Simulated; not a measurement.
## MgH2O2 (model structure): what the settings do to the optical spectrum

How far do the settings move the optical read-outs of MgH2O2 (model structure)? The structure is a model built here, which may or may not match a known phase.

Calculated with an electronic-structure code; DFT, PBE, plane-wave PAW, default files, scalar-relativistic, independent-particle optical response without local fields.

### Step 1. The structure

The cell holds 5 atoms: 1 Mg, 2 O and 2 H. Its edges and angles: a = 3.306 Å, b = 3.306 Å, c = 32.147 Å, α = 90.0°, β = 90.0°, γ = 60.4°. All Ni replaced by Mg in a single layer of NiH2O2. Vacuum lies along c. The height across the vacuum is the one that the program set for its solve, not the one typed.

### Step 2. Relaxation

Spectra hang on bond lengths, so the cell is first brought to its minimum.

This step: DFT, PBE, plane-wave PAW, default files, scalar-relativistic, relaxation.

Input file input.yaml:

```yaml
crystal:
  lattice:
    - [3.30638986, 0.0, 0.0]
    - [1.63339941, 2.87475569, 0.0]
    - [0.0, 0.0, 19.98172411]
  atoms:
    - { symbol: Mg, position: [0.33172704, 0.33172704, 0.5] }
    - { symbol: O, position: [0.66345408, 0.66345408, 0.44653011] }
    - { symbol: O, position: [0.0, 0.0, 0.55346989] }
    - { symbol: H, position: [0.66348674, 0.66348674, 0.39557213] }
    - { symbol: H, position: [0.99996735, 0.99996735, 0.60442787] }
  periodic: [true, true, false]
kpoints:
  mp_grid: { grid: [9, 9, 1] }
scf:
  occupations: { method: fermi_dirac, width: 0.05 }
hamiltonian:
  xc: pbe
  pseudopotentials: { kind: paw }
output:
  forces: true
  stress: true
relax:
  f_tol: 0.02
  max_steps: 50
  cell: {}
```

Launch:

```console
> dft run input.yaml --threads 4 --pin off --max-ram 8192MiB --backend cpu --events-out ev --progress --plain --runs-dir out
```

Numbers of over 12 decimals in the logs are rounded to 6 here.

Log:

```text
[...]
cell:  # Å, volume = 282.5883 Å³
    - [3.185870, 0.010817, 0]
    - [1.583266, 2.764626, 0]
    - [0, 0, 32.146596]
  atoms:
    - { symbol: Mg, position: [0.331727, 0.331727, 0.310791] }
    - { symbol: O, position: [0.665061, 0.665061, 0.278619] }
    - { symbol: O, position: [-0.00160688, -0.00160688, 0.342963] }
    - { symbol: H, position: [0.665089, 0.665089, 0.248634] }
    - { symbol: H, position: [0.998365, 0.998365, 0.372948] }
[key lines of the parts left out:]
SCF converged after 5 iterations
Free energy (F): -3094.014629 eV
Fermi energy:    -2.849084 eV
P = ½ c Tr σ = -0.0263 N/m
```

The job ended after 14 s (4 threads of Intel Xeon Platinum 8375C at 2.90GHz (Ice Lake), shared host; peak memory 0.66 GiB; 47 s of CPU time).

With the open boundary the program solves in a cell lengthened to 32.1 Å along the normal; volumes below are of that cell.

The steps of the relaxation:

```csv
step,energy less that of the first step (eV),largest force component (eV/Å),volume (Å³)
1,0.0000,2.2549,305.56
2,-0.1917,0.6699,300.24
3,-0.2440,0.3381,288.44
4,-0.2526,0.0278,284.03
5,-0.2530,0.0111,283.73
6*,-0.2427,0.0143,283.73
7,-0.2438,0.0005,282.59
8*,-0.2431,0.0004,282.59
```

Relaxation steps marked * repeat the geometry before them on a plane-wave basis chosen anew for their cell, so energy and pressure can jump there.

Forces are held to the 4 operations that the run works with; a distortion that breaks them can't arise in this run.

```
cell as run  before  after  change
      a (Å)   3.306  3.186  -3.6 %
      b (Å)   3.306  3.186  -3.6 %
      γ (°)   60.40  60.01  -0.6 %
```

The atoms that moved most (Å, along periodic axes as changes of fractional coordinates times the final cell, across vacuum about the mean position):

```
atom      dx      dy      dz  length
  H4   0.008   0.004   0.089   0.089
  H5  -0.008  -0.004  -0.089   0.089
  O2   0.008   0.004   0.034   0.035
  O3  -0.008  -0.004  -0.034   0.035
```

The relaxation ends with a largest force component of 3.5e-4 eV/Å.

### Step 3. Spectrum

With the density converged, the vertical transitions are summed over the zone.

This step: DFT, PBE, plane-wave PAW, default files, scalar-relativistic, independent-particle optical response without local fields.

Input file input.yaml:

```yaml
crystal:
  lattice:
    - [3.1858704094, 0.0108168484, 0.0]
    - [1.5832659986, 2.7646258422, 0.0]
    - [0.0, 0.0, 19.0]
  atoms:
    - { symbol: Mg, position: [0.331727042, 0.331727042, 0.5] }
    - { symbol: O, position: [0.665060967, 0.665060967, 0.4455672985] }
    - { symbol: O, position: [-0.001606883, -0.001606883, 0.5544327015] }
    - { symbol: H, position: [0.665089059, 0.665089059, 0.3948351458] }
    - { symbol: H, position: [0.998365025, 0.998365025, 0.6051648542] }
kpoints:
  mp_grid: { grid: [10, 10, 1] }
scf:
  occupations: { method: fixed }
hamiltonian:
  xc: pbe
  pseudopotentials: { kind: paw }
output:
  optics:
    e_range: [0, 10]
    de: 0.05
    sigma: 0.1
    nscf_kmesh: { grid: [15, 15, 1] }
    bands: { spectra_wanted_up_to: 10 }
```

Log:

```text
[...]
Crystal: 5 atoms, lattice volume = 167.022 Å³
Basis set: ecut = 420 eV, 3291 PW (Γ)
Bands: 17, of which v1, the nominal top of the filled ones, is band 12 counted from 1 (11 counted from 0)
[...]
k-points: 31 of 100
[...]
SCF 1 converged in 9 iterations: F = -3094.014642 eV  dr2 = 5.31e-13
[...]
SCF converged after 9 iterations
Free energy (F): -3094.014642 eV
[...]
Fermi energy:    -2.726717 eV
[...]
(head of the table of spectra)
# eps_inf(xx yy zz) = 1.418752 1.418764 1.444780
# eps_inf_bands = all
# eps_inf_summed_bands(xx yy zz) = 1.341157 1.341163 1.362486
# eps_inf_completed(xx yy zz) = 1.418752 1.418764 1.444780
# k_sum = mesh_cells
# eps2_relative_error = 0.0015
# eps_inf_relative_error = 0.0076
# f_sum_n_eff(xx yy zz) = 5.825677 5.825432 7.303322 of n_electrons = 24.000000
# f_sum_n_eff_momentum_only(xx yy zz) = 6.253514 6.253780 7.811832
# n_bands = 30
# n_bands_set_by = photon_energy
# valid_up_to_ev = 14.322362
# evaluated_top_ev = 92.100000
# all_electron_strengths = true
# band_completion = completed
# lanczos_steps = 10
# wanted_up_to_ev = 10.000000
# change_inside_cells = 0.0010 (estimated)
```

Elapsed: 20 s, on 4 threads; peak memory 0.91 GiB.

Read-outs, printed or worked out from the files:

| Quantity | Value |
| --- | --- |
| static polarisability along x | 0.6331 Å |
| onset (0.5 % absorbance, or the direct gap if higher) | 3.362 eV |
| strongest absorbance peak | 8.614 eV |
| peak absorbance | 2.881 % |
| least direct gap on the mesh | 3.362 eV |
| bands summed | 30 |
| spectra valid up to | 14.32 eV |
| program's estimate of the k-sum error in Im epsilon | 0.15 % |
| electrons in the f-sum | 5.826 |

The absorbance of the free sheet, E ∥ x or y has structure finer than the step of the table below, so its rows give means over 0.5 eV, whole bins alone (the curve runs from 0 to 10 eV). Peaks (eV: height): 3.50: 0.968, 6.45: 1.45, 8.60: 2.88.

Absorbance of the free sheet, E ∥ x or y against photon energy; means over each step:

```
photon energy (eV)  absorbance of the free sheet, E ∥ x or y (%)
               2.5                                             0
               3.0                                       0.00428
               3.5                                         0.728
               4.0                                         0.676
               4.5                                         0.691
               5.0                                         0.733
               5.5                                         0.601
               6.0                                         0.569
               6.5                                          1.32
               7.0                                          1.26
               7.5                                          1.25
               8.0                                          1.07
               8.5                                          2.20
               9.0                                          2.73
               9.5                                          2.67
```

### Step 4. Functional PBEsol

The cell stays as it is, so only the potential changes with the functional.

This step: DFT, PBEsol, plane-wave PAW, default files, scalar-relativistic, independent-particle optical response without local fields.

Changes to input.yaml since step 3:

```diff
@@ -16,3 +16,3 @@
 hamiltonian:
-  xc: pbe
+  xc: pbesol
   pseudopotentials: { kind: paw }
```

Log:

```text
[...]
Crystal: 5 atoms, lattice volume = 167.022 Å³
Basis set: ecut = 420 eV, 3291 PW (Γ)
Bands: 17, of which v1, the nominal top of the filled ones, is band 12 counted from 1 (11 counted from 0)
[...]
k-points: 31 of 100
[...]
SCF 1 converged in 8 iterations: F = -3068.616665 eV  dr2 = 5.61e-12
[...]
SCF converged after 8 iterations
Free energy (F): -3068.616665 eV
[...]
Fermi energy:    -2.730364 eV
[...]
(head of the table of spectra)
# eps_inf(xx yy zz) = 1.429919 1.429924 1.446245
# eps_inf_bands = all
# eps_inf_summed_bands(xx yy zz) = 1.353228 1.353234 1.364680
# eps_inf_completed(xx yy zz) = 1.429919 1.429924 1.446245
# k_sum = mesh_cells
# eps2_relative_error = 0.0014
# eps_inf_relative_error = 0.0075
# f_sum_n_eff(xx yy zz) = 5.938646 5.938443 7.383052 of n_electrons = 24.000000
# f_sum_n_eff_momentum_only(xx yy zz) = 6.376604 6.377376 7.890558
# n_bands = 30
# n_bands_set_by = photon_energy
# valid_up_to_ev = 14.285323
# evaluated_top_ev = 91.750000
# all_electron_strengths = true
# band_completion = completed
# lanczos_steps = 10
# wanted_up_to_ev = 10.000000
# change_inside_cells = 0.0010 (estimated)
```

Wall time 16 s (4 threads); peak memory 0.91 GiB; 59 s of CPU time.

This step gave:

| Quantity | Value |
| --- | --- |
| static polarisability along x | 0.6500 Å |
| onset (0.5 % absorbance, or the direct gap if higher) | 3.414 eV |
| least direct gap on the mesh | 3.414 eV |
| spectra valid up to | 14.29 eV |
| program's estimate of the k-sum error in Im epsilon | 0.14 % |
| electrons in the f-sum | 5.939 |

The runs together. The absorbance of the free sheet by photon energy; read off at these points:

```csv
photon energy (eV),base run (%),functional PBEsol (%)
3.000,0,0
3.250,0.0597,0.0111
3.500,0.968,0.958
3.750,0.800,0.879
4.000,0.667,0.728
4.250,0.610,0.631
4.500,0.717,0.775
4.750,0.716,0.815
5.000,0.746,0.818
5.250,0.660,0.724
5.500,0.598,0.655
5.750,0.557,0.609
6.000,0.534,0.583
6.250,0.808,1.01
6.450,1.45,1.55
6.500,1.45,1.53
6.750,1.33,1.41
7.000,1.25,1.33
7.250,1.21,1.28
7.500,1.22,1.28
7.750,1.34,1.46
8.000,1.02,1.16
8.250,0.948,1.11
8.500,2.63,2.93
8.600,2.88,2.99
8.750,2.84,2.92
9.000,2.75,2.89
9.250,2.60,2.71
9.500,2.69,2.80
9.750,2.55,2.70
10.000,2.73,3.52
```

The static polarisability goes from 0.633 to 0.650 Å, the least direct gap goes from 3.36 to 3.41 eV and the onset goes from 3.36 to 3.41 eV, at about the same cost.

### Step 5. What came out

| Property | Result |
| --- | --- |
| static polarisability along x | 0.633 Å |
| onset (0.5 % absorbance, or the direct gap if higher) | 3.36 eV |
| strongest absorbance peak | 8.61 eV |
| peak absorbance | 2.88 % |

**Reading.** The static polarisability moves in “functional PBEsol” (+3 %). In the base run the highest peak of the absorbance is 2.9 % of normally incident light, at 8.61 eV (E ∥ x, up to 10 eV). Excitons and phonon-assisted transitions are missing, and so are local fields; PBE gaps are as a rule too small, which pulls the onset down and the polarisability up. In the base run ε includes the program's bounded estimate of what the bands above those summed add. In the base run the cell is 19.0 Å high, and the in-plane polarisability is (ε − 1) times that height over 4π; a run in another cell uses its own height.

[Logs are printed without paths, hosts, clocks, repeated set-up lines and the standing remarks that a program may print on its own settings, such as how far it seeks lower states.]

[Hosts, paths, dates, database ids (printed as entryN), source tags and the programs' standing remarks are cut or masked in the printed files.]
